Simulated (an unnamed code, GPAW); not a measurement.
# Optical response of a layer of ZnBr2 (model structure), part 2 of 2

A sheet has no bulk dielectric constant, so the results for ZnBr2 (model structure) are given per area. The structure is a model built here, which may or may not match a known phase. The cell is first relaxed with the unnamed code.

GPAW 26.7.0; DFT, PBE, plane-wave PAW (GPAW data sets), scalar-relativistic, RPA, optical limit.

So far: Starting point; Relaxation.

## 3. Ground state

First the ground state: is it a metal or has it a gap?

This step: DFT, PBE, plane-wave PAW (GPAW data sets), scalar-relativistic, ground state (GPAW 26.7.0).

The cell differs from the one that the last finished run ended in (c 29.665 → 18.668 Å).

Input file gs.py:

```python
from ase import Atoms
from ase.dft.bandgap import bandgap
from gpaw import GPAW, PW, FermiDirac

atoms = Atoms(['Br', 'Br', 'Zn'],
              cell=[[3.912066330800, 0.000000000000, 0.000000000000],
                    [0.000000000000, 3.912066330800, 0.000000000000],
                    [0.000000000000, 0.000000000000, 18.667500000000]],
              scaled_positions=[[0.500000000000, 0.000000000000, 0.579358906300],
                                [1.000000000000, 0.500000000000, 0.420641093700],
                                [0.000000000000, 1.000000000000, 0.500000000000]],
              pbc=[True, True, False])
atoms.calc = GPAW(mode=PW(500), xc='PBE', kpts={'size': (6, 6, 1), 'gamma': True},
                  occupations=FermiDirac(0.05), maxiter=150, txt='gs.txt')
print('energy (eV)', atoms.get_potential_energy())
print('Fermi level (eV)', atoms.calc.get_fermi_level())
print('valence electrons', atoms.calc.get_number_of_electrons())
print('gap (eV)', bandgap(atoms.calc, output=None)[0])
print('direct gap (eV)', bandgap(atoms.calc, direct=True, output=None)[0])
atoms.calc.write('gs.gpw')
```

Command:

```sh
$ OMP_NUM_THREADS=1 python gs.py
```

Numbers of over 12 decimals in the logs are rounded to 6 here.

The log of the run:

```text
__  _  _
 | _ |_)|_||  |
 |__||  | ||/\| - 26.7.0

Versions:
  Python: 3.12.14
  ASE:    3.29.0
  Numpy:  2.5.5
  Scipy:  1.18.1
  Libxc:  7.0.0

Input parameters:
  mode=PW(ecut=500.0),
  kpts=MonkhorstPack(size=(6, 6, 1), gamma=True),
  maxiter=150,
  occupations=Occupations(name='fermi-dirac', width=0.05, fixmagmom=False),
  xc=XC(name='PBE')

Diagonalizing LCAO Hamiltonian
Converting LCAO to pw mode
   .---------.
  /|         |
 * |         |
 | |         |
 | |         |
 | |         |
 | |         |
 | |         |
 | |         |
 | |         |
 | |         |
 | |         |
 | |  Br     |
 Zn|         |
 |Br         |
 | |         |
 | |         |
 | |         |
 | |         |
 | |         |
 | |         |
 | |         |
 | |         |
 | .---------.
 |/         /
 *---------*

Atoms  # Å, Bohr magnetons
|   | symbol |        x |        y |         z |    initial magnetic moments |
| 0 |     Br | 1.956033 | 0.000000 | 10.815182 | ( 0.0000,  0.0000,  0.0000) |
| 1 |     Br | 3.912066 | 1.956033 |  7.852318 | ( 0.0000,  0.0000,  0.0000) |
| 2 |     Zn | 0.000000 | 3.912066 |  9.333750 | ( 0.0000,  0.0000,  0.0000) |

Unit cell  # Å
| periodic |        x |        y |         z |   lengths |    angles |
|      yes | 3.912066 | 0.000000 |  0.000000 |  3.912066 | 90.000000 |
|      yes | 0.000000 | 3.912066 |  0.000000 |  3.912066 | 90.000000 |
|       no | 0.000000 | 0.000000 | 18.667500 | 18.667500 | 90.000000 |

Number of symmetries: 8
Symmetry operations  # r_c * U_cc + t_c -> r_c
|   | kind |            matrix            |
| 0 |  E   |  1, 0, 0,  0, 1, 0,  0, 0, 1 |
| 1 |  σ   |  1, 0, 0,  0,-1, 0,  0, 0, 1 |
| 2 |  C2  |  0, 1, 0,  1, 0, 0,  0, 0,-1 |
| 3 |  S4  |  0, 1, 0, -1, 0, 0,  0, 0,-1 |
| 4 |  S4  |  0,-1, 0,  1, 0, 0,  0, 0,-1 |
| 5 |  C2  |  0,-1, 0, -1, 0, 0,  0, 0,-1 |
| 6 |  σ   | -1, 0, 0,  0, 1, 0,  0, 0, 1 |
| 7 |  C2  | -1, 0, 0,  0,-1, 0,  0, 0, 1 |

BZ-sampling:
  Number of BZ points: 36
  Number of IBZ points: 10

  Monkhorst-Pack size: [6, 6, 1]
  Monkhorst-Pack shift: [0.083333, 0.083333, 0.0]

K-points  # in reciprocal-cell coordinates
|   |                                coordinates |     weight |
| 0 | (  0.00000000,   0.00000000,   0.00000000) | 0.02777778 |
| 1 | (  0.16666667,   0.00000000,   0.00000000) | 0.11111111 |
| 2 | (  0.16666667,   0.16666667,   0.00000000) | 0.11111111 |
| 3 | (  0.33333333,   0.00000000,   0.00000000) | 0.11111111 |
| 4 | (  0.33333333,   0.16666667,   0.00000000) | 0.22222222 |
| 5 | (  0.33333333,   0.33333333,   0.00000000) | 0.11111111 |
| 6 | (  0.50000000,   0.00000000,   0.00000000) | 0.05555556 |
| 7 | (  0.50000000,   0.16666667,   0.00000000) | 0.11111111 |
| 8 | (  0.50000000,   0.33333333,   0.00000000) | 0.11111111 |
| 9 | (  0.50000000,   0.50000000,   0.00000000) | 0.02777778 |

Plane wave coefficients: 7292
Cutoff: 500.0 eV

Spin-components: 1 (collinear spins)
Bands:           17
Projectors:      16
Spin-degeneracy: 2
Datatype:        complex128

Parallelization:
  kpt:    1
  domain: 1
  band:   1

Density:
  Valence electrons: 26.0
  Components: 1
  Grid points: [21 21 98]
  Charge: 0.0  # |e|

Potential:
  Grid points: [21 21 98]

species:
  Br:
    name:    Bromine
    id:
    Z:       35.0
    valence: 7
    core:    28
    charge:  0.0  # [|e|]
    compensation charges:
      type: gauss
      rc: 0.35  # [Å]
      lmax: 2
    cutoffs:
      filter: 1.98  # [Å]
      core: 2.38  # [Å]
    projectors
    | kind |    occ | energy [eV] | rcut [Å] |
    |   4s |  2.000 |     -20.121 |    1.111 |
    |   4p |  5.000 |      -7.861 |    1.111 |
    |    s |        |       7.091 |    1.111 |
    |    p |        |      19.351 |    1.111 |
    |    d |        |       0.000 |    1.111 |

    Using partial waves for Br as LCAO basis

  Zn:
    name:    Zinc
    id:
    Z:       30.0
    valence: 12
    core:    18
    charge:  0.0  # [|e|]
    compensation charges:
      type: gauss
      rc: 0.37  # [Å]
      lmax: 2
    cutoffs:
      filter: 2.14  # [Å]
      core: 2.28  # [Å]
    projectors
    | kind |    occ | energy [eV] | rcut [Å] |
    |   4s |  2.000 |      -5.977 |    1.286 |
    |   4p |  0.000 |      -1.117 |    1.270 |
    |   3d | 10.000 |     -10.142 |    1.180 |
    |    s |        |      21.234 |    1.286 |
    |    p |        |      26.095 |    1.270 |
    |    d |        |      17.070 |    1.180 |

    Using partial waves for Zn as LCAO basis

Reference energy: -190665.822111  # eV

eigensolver:
  PPCG
  Converge bands: occupied
  niter=2

density mixing:
  MSR1-Mixer
  Pratt-step length: 0.05
  Maximum mixing coefficient: 0.75
  Old densities: 10
  SVD Regularization: 0.005
  Good broyden scale: 1.0
  Trust region scale: 1.0
  Backstep threshold: 4.0
  History deletion threshold: 6.0
  Fourier metric: weight=20.0, sigma=0.015

occupation numbers:
  Fermi-Dirac:
    width: 0.0500  # eV

poisson solver:
  ecut: 4000.0  # eV

xc functional:
  name: PBE with 2 nearest neighbor stencil

convergence criteria:
- Maximum [total energy] change in last 3 cyles: 0.0005 eV / valence electron
- Maximum integral of absolute [dens]ity change: 0.0001 electrons / valence electron
- Maximum integral of absolute [eigenst]ate change: 4e-08 eV^2 / valence electron
maximum number of iterations: 150

SCF iterations
|iter     |      energy | eigst |  dens |
|iter:   1||   -7.495777 | -0.14 |       |
|iter:   2||   -7.416502 | -1.64 | -1.28 |
|iter:   3||   -7.127248 | -1.09 | -1.32 |
|iter:   4||   -7.121346 | -1.76 | -1.79 |
|iter:   5||   -7.122297c| -3.54 | -2.36 |
|iter:   6||   -7.122357c| -4.49 | -3.01 |
|iter:   7||   -7.122377c| -4.97 | -3.51 |
|iter:   8||   -7.122380c| -5.91 | -3.97 |
|iter:   9||   -7.122380c| -6.66 | -4.67c|
|iter:  10||   -7.122380c| -7.61c| -5.08c|

Converged in 10 steps
Energy contributions relative to reference atoms: (reference = -190665.822111)

Energy contributions:
  Kinetic:          15.888889
  Coulomb:         -14.355083
  Zero:             -0.037614
  External:          0.000000
  Xc:               -8.618572
  Entropy:          -0.000000
  Spinorbit:         0.000000
  ----------------------------
  Free energy:      -7.122380
  Extrapolated:     -7.122380

dipole moment: (-22.884205, -22.884205, -0.000029)  # |e|*Ang

Fermi level: -2.763
Eigenvalues  # (at kpt = [0.000, 0.000, 0.000])
| band index |      eig [eV] | occ [0-2] |
|          0 |       -18.442 |     2.000 |
|        ... |               |           |
|          5 |       -10.048 |     2.000 |
|          6 |        -9.866 |     2.000 |
|          7 |        -7.753 |     2.000 |
|          8 |        -5.901 |     2.000 |
|          9 |        -5.901 |     2.000 |
|         10 |        -5.394 |     2.000 |
|         11 |        -4.727 |     2.000 |
|         12 |        -4.727 |     2.000 |
|         13 |        -1.293 |     0.000 |
|         14 |         0.447 |     0.000 |
|         15 |         1.936 |     0.000 |
|         16 |         2.013 |     0.000 |

Gap: 3.382 eV
Transition (v -> c):
  (s=0, k=6, n=12, [0.50, 0.00, 0.00]) -> (s=0, k=0, n=13, [0.00, 0.00, 0.00])
Direct/indirect transitions are different
Direct gap: 3.434 eV
Transition at: (s=0, k=0, n=12, [0.00, 0.00, 0.00])
vacuum-level: 2.307  # V

--- standard output ---
energy (eV) -7.122380
Fermi level (eV) -2.763434
valence electrons 26.0
gap (eV) 3.381758
direct gap (eV) 3.434230
```

This step gave:

```
energy                 : -7.122 eV
Fermi energy           : -2.763 eV
gap on the k-mesh      : 3.382 eV
direct gap on the mesh : 3.434 eV
electrons              : 26
```

There is a gap, 3.38 eV on this mesh (points off the mesh can give less), so no carriers' term is needed.

## 4. Bands for the response

At the fixed density, many empty bands are solved on the mesh of the response, since the spectrum sums over them.

This step: DFT, PBE, plane-wave PAW (GPAW data sets), scalar-relativistic, bands at fixed density (GPAW 26.7.0).

Input file nscf.py:

```python
from ase.dft.bandgap import bandgap
from gpaw import GPAW, FermiDirac

calc = GPAW('gs.gpw').fixed_density(kpts={'size': (14, 14, 1), 'gamma': True}, nbands=62, convergence={'bands': 56},
                                    occupations=FermiDirac(0.001), txt='nscf.txt')
print('gap (eV)', bandgap(calc, output=None)[0])
print('direct gap (eV)', bandgap(calc, direct=True, output=None)[0])
print('top band over the Fermi level (eV)', min(calc.get_eigenvalues(kpt=k)[55] for k in range(len(calc.get_ibz_k_points()))) - calc.get_fermi_level())
calc.write('full.gpw', mode='all')
```

Command:

```sh
$ OMP_NUM_THREADS=1 python nscf.py
```

The log of the run:

```text
Diagonalizing LCAO Hamiltonian
Converting LCAO to pw mode
convergence criteria:
- Maximum integral of absolute [eigenst]ate change: 4e-08 eV^2 / valence electron
maximum number of iterations: 150

SCF iterations
|iter     |      energy | eigst |  dens |
|iter:   1||             | +3.81 |       |
|iter:   2||             | +2.53 |       |
|iter:   3||             | +1.97 |       |
|iter:   4||             | +1.06 |       |
|iter:   5||             | +0.45 |       |
|iter:   6||             | -0.54 |       |
|iter:   7||             | -1.18 |       |
|iter:   8||             | -2.13 |       |
|iter:   9||             | -2.76 |       |
|iter:  10||             | -3.63 |       |
|iter:  11||             | -4.23 |       |
|iter:  12||             | -5.06 |       |
|iter:  13||             | -5.75 |       |
|iter:  14||             | -6.60 |       |
|iter:  15||             | -7.44c|       |
SCF steps: 15
  __  _  _
 | _ |_)|_||  |
 |__||  | ||/\| - 26.7.0

Versions:
  Python: 3.12.14
  ASE:    3.29.0
  Numpy:  2.5.5
  Scipy:  1.18.1
  Libxc:  7.0.0

Input parameters:
  mode=PW(ecut=500.0),
  convergence={'bands': 56},
  gpts=array([21, 21, 98]),
  kpts=MonkhorstPack(size=(14, 14, 1), gamma=True),
  maxiter=150,
  nbands=62,
  occupations=Occupations(name='fermi-dirac', width=0.001, fixmagmom=False),
  parallel={},
  xc=XC(name='PBE')

--- standard output ---
gap (eV) 3.381758
direct gap (eV) 3.434230
top band over the Fermi level (eV) 17.241490
```

## 5. Dielectric function, RPA

Transitions between filled and empty bands, summed over the zone, give the optical response, so mesh, band count and broadening shape it.

The induced potential is part of this response.

This step: DFT, PBE, plane-wave PAW (GPAW data sets), scalar-relativistic, RPA, optical limit (GPAW 26.7.0).

Input file df.py:

```python
from gpaw.response.df import DielectricFunction

df = DielectricFunction('full.gpw', frequencies={'type': 'nonlinear', 'domega0': 0.03, 'omega2': 8},
                        ecut=60,
                        eta=0.15,
                        nbands=56,
                        truncation='2D',
                        txt='df.txt')
for direction in ['x', 'z']:
    df.get_polarizability(xc='RPA', direction=direction, filename=f'df_{direction}.csv')
```

Command:

```sh
$ OMP_NUM_THREADS=1 python df.py
```

The log of the run:

```text
Using integrator: PointIntegrator
NonLinearFrequencyDescriptor(from 0.000 to 34.562 eV, 414 points)
Nonperiodic BCs:  [False False  True]
Using integrator: PointIntegrator
NonLinearFrequencyDescriptor(from 0.000 to 34.562 eV, 414 points)
Nonperiodic BCs:  [False False  True]

Calculating chi0 body with:
    Ground state adapter containing:
    Number of spins: 1
    Number of kpoints: 196
    Number of irreducible kpoints: 36
    Number of completely occupied states: 13
    Number of partially occupied states: 13

    Linear response parametrization:
    q_c: [0.0, 0.0, 0.0]
    Number of frequency points: 414
    Planewave cutoff: 60.0
    Number of bands: 56
    Number of planewaves: 323
    Broadening (eta): 0.15

Integrating chi0 body.

Symmetries of q_c:
    Direct symmetries (Uq -> q): 8
    Indirect symmetries (TUq -> q): 8
In total 16 allowed symmetries.

36 groups of equivalent kpoints. 81.632653% reduction.

Integral kind: spectral function

Calculating chi0 optical extensions with:
    Ground state adapter containing:
    Number of spins: 1
    Number of kpoints: 196
    Number of irreducible kpoints: 36
    Number of completely occupied states: 13
    Number of partially occupied states: 13

    Linear response parametrization:
    Number of frequency points: 414
    Planewave cutoff: 60.0
    Number of bands: 56
    Number of planewaves: 323
    Broadening (eta): 0.15
Integrating chi0 head and wings.

Symmetries of q_c:
    Direct symmetries (Uq -> q): 8
    Indirect symmetries (TUq -> q): 8
In total 16 allowed symmetries.

36 groups of equivalent kpoints. 81.632653% reduction.

Integral kind: spectral function wings
```

This step gave:

```
static polarisability along x : 1.109 Å
strongest absorbance peak     : 9.780 eV
peak absorbance               : 9.490 %
```

The absorbance of the free sheet, E ∥ x has structure finer than the step of the table below, so its rows give means over 0.5 eV, whole bins alone (the curve runs from 0 to 15.0 eV). Peaks (eV: height): 5.37: 6.49, 7.50: 7.59, 8.64: 7.45, 9.75: 9.46.

Values under the direct gap are tails of Lorentzian lines. Table of absorbance of the free sheet, E ∥ x by photon energy; means over each step:

| photon energy (eV) | absorbance of the free sheet, E ∥ x (%) |
| --- | --- |
| 0.5 | 0.00130 |
| 1.0 | 0.00519 |
| 1.5 | 0.0128 |
| 2.0 | 0.0269 |
| 2.5 | 0.0556 |
| 3.0 | 0.146 |
| 3.5 | 0.747 |
| 4.0 | 1.37 |
| 4.5 | 1.68 |
| 5.0 | 4.27 |
| 5.5 | 5.08 |
| 6.0 | 3.98 |
| 6.5 | 4.83 |
| 7.0 | 6.11 |
| 7.5 | 7.18 |
| 8.0 | 6.30 |
| 8.5 | 6.84 |
| 9.0 | 6.45 |
| 9.5 | 7.78 |
| 10.0 | 9.01 |
| 10.5 | 8.35 |
| 11.0 | 6.55 |
| 11.5 | 5.50 |
| 12.0 | 5.77 |
| 12.5 | 5.83 |
| 13.0 | 5.20 |
| 13.5 | 5.12 |
| 14.0 | 4.14 |
| 14.5 | 3.79 |

The Im polarisability per area has structure finer than the step of the table below, so its rows give means over 0.5 eV, whole bins alone (the curve runs from 0 to 15.0 eV). Peaks (eV: height): E ∥ x 5.37: 2.04, 7.50: 1.72, 8.64: 1.47, 9.75: 1.69; E ∥ z 13.17: 0.437.

Values under the direct gap are tails of Lorentzian lines. The Im polarisability per area by photon energy; means over each step:

| photon energy (eV) | E ∥ x (Å) | E ∥ z (Å) |
| --- | --- | --- |
| 0.5 | 0.00375 | 2.6e-4 |
| 1.0 | 0.00795 | 5.3e-4 |
| 1.5 | 0.0132 | 8.2e-4 |
| 2.0 | 0.0209 | 0.00116 |
| 2.5 | 0.0346 | 0.00159 |
| 3.0 | 0.0756 | 0.00222 |
| 3.5 | 0.333 | 0.00352 |
| 4.0 | 0.546 | 0.00989 |
| 4.5 | 0.594 | 0.0231 |
| 5.0 | 1.40 | 0.0298 |
| 5.5 | 1.54 | 0.0437 |
| 6.0 | 1.08 | 0.0520 |
| 6.5 | 1.23 | 0.0535 |
| 7.0 | 1.46 | 0.0413 |
| 7.5 | 1.62 | 0.0612 |
| 8.0 | 1.32 | 0.102 |
| 8.5 | 1.36 | 0.117 |
| 9.0 | 1.20 | 0.119 |
| 9.5 | 1.40 | 0.130 |
| 10.0 | 1.56 | 0.143 |
| 10.5 | 1.37 | 0.159 |
| 11.0 | 1.01 | 0.175 |
| 11.5 | 0.795 | 0.185 |
| 12.0 | 0.803 | 0.205 |
| 12.5 | 0.780 | 0.315 |
| 13.0 | 0.664 | 0.393 |
| 13.5 | 0.629 | 0.405 |
| 14.0 | 0.486 | 0.403 |
| 14.5 | 0.427 | 0.380 |

Re polarisability per area against photon energy:

| photon energy (eV) | E ∥ x (Å) | E ∥ z (Å) |
| --- | --- | --- |
| 0.0 | 1.11 | 0.320 |
| 0.5 | 1.12 | 0.320 |
| 1.0 | 1.13 | 0.321 |
| 1.5 | 1.17 | 0.324 |
| 2.0 | 1.22 | 0.327 |
| 2.5 | 1.31 | 0.331 |
| 3.0 | 1.47 | 0.338 |
| 3.5 | 1.70 | 0.347 |
| 4.0 | 1.59 | 0.361 |
| 4.5 | 1.70 | 0.367 |
| 5.0 | 2.06 | 0.371 |
| 5.5 | 0.467 | 0.380 |
| 6.0 | 1.04 | 0.371 |
| 6.5 | 1.10 | 0.372 |
| 7.0 | 0.892 | 0.393 |
| 7.5 | 0.578 | 0.419 |
| 8.0 | 0.197 | 0.444 |
| 8.5 | 0.421 | 0.391 |
| 9.0 | 0.180 | 0.425 |
| 9.5 | 0.406 | 0.418 |
| 10.0 | -0.166 | 0.435 |
| 10.5 | -0.389 | 0.435 |
| 11.0 | -0.613 | 0.450 |
| 11.5 | -0.377 | 0.449 |
| 12.0 | -0.357 | 0.521 |
| 12.5 | -0.421 | 0.553 |
| 13.0 | -0.432 | 0.505 |
| 13.5 | -0.454 | 0.392 |
| 14.0 | -0.469 | 0.381 |
| 14.5 | -0.393 | 0.359 |

## 6. Summary of results

| Quantity | Value |
| --- | --- |
| static polarisability along x | 1.11 Å |
| strongest absorbance peak | 9.78 eV |
| peak absorbance | 9.49 % |

In words: At this level (PBE, RPA) the ZnBr2 sheet has a static in-plane polarisability of 1.11 Å and absorbs 0.0 % of green light at normal incidence. In the base run the highest peak of the absorbance is 9.5 % of normally incident light, at 9.78 eV (E ∥ x, up to 15 eV). On the mesh the gap is 3.38 eV and the least direct gap 3.43 eV, so on this mesh the band edges lie at different points. Excitons and phonon-assisted transitions are missing; PBE gaps are as a rule too small, which pulls the onset down and the polarisability up. The sum runs over mesh points, so small or evenly spaced maxima can still be ripples of the mesh. GPAW gives the polarisability directly, with the Coulomb interaction cut off across the sheet. In this version of GPAW the matrix elements of the optical limit are incomplete, which can lower ε − 1 by up to a tenth where first-row anions or d states rule, and shift it by more in d metals. Besides steps told in other documents, this task had 1 run with a known fault of program or setting; those not told in a step above aren't shown.

[Machine, clock and banner lines and Python warnings are left out of the logs.]

[Logs are printed without paths, hosts, clocks, repeated set-up lines and the standing remarks that a program may print on its own settings, such as how far it seeks lower states.]

[Hosts, paths, dates, database ids (printed as entryN), source tags and the programs' standing remarks are cut or masked in the printed files.]
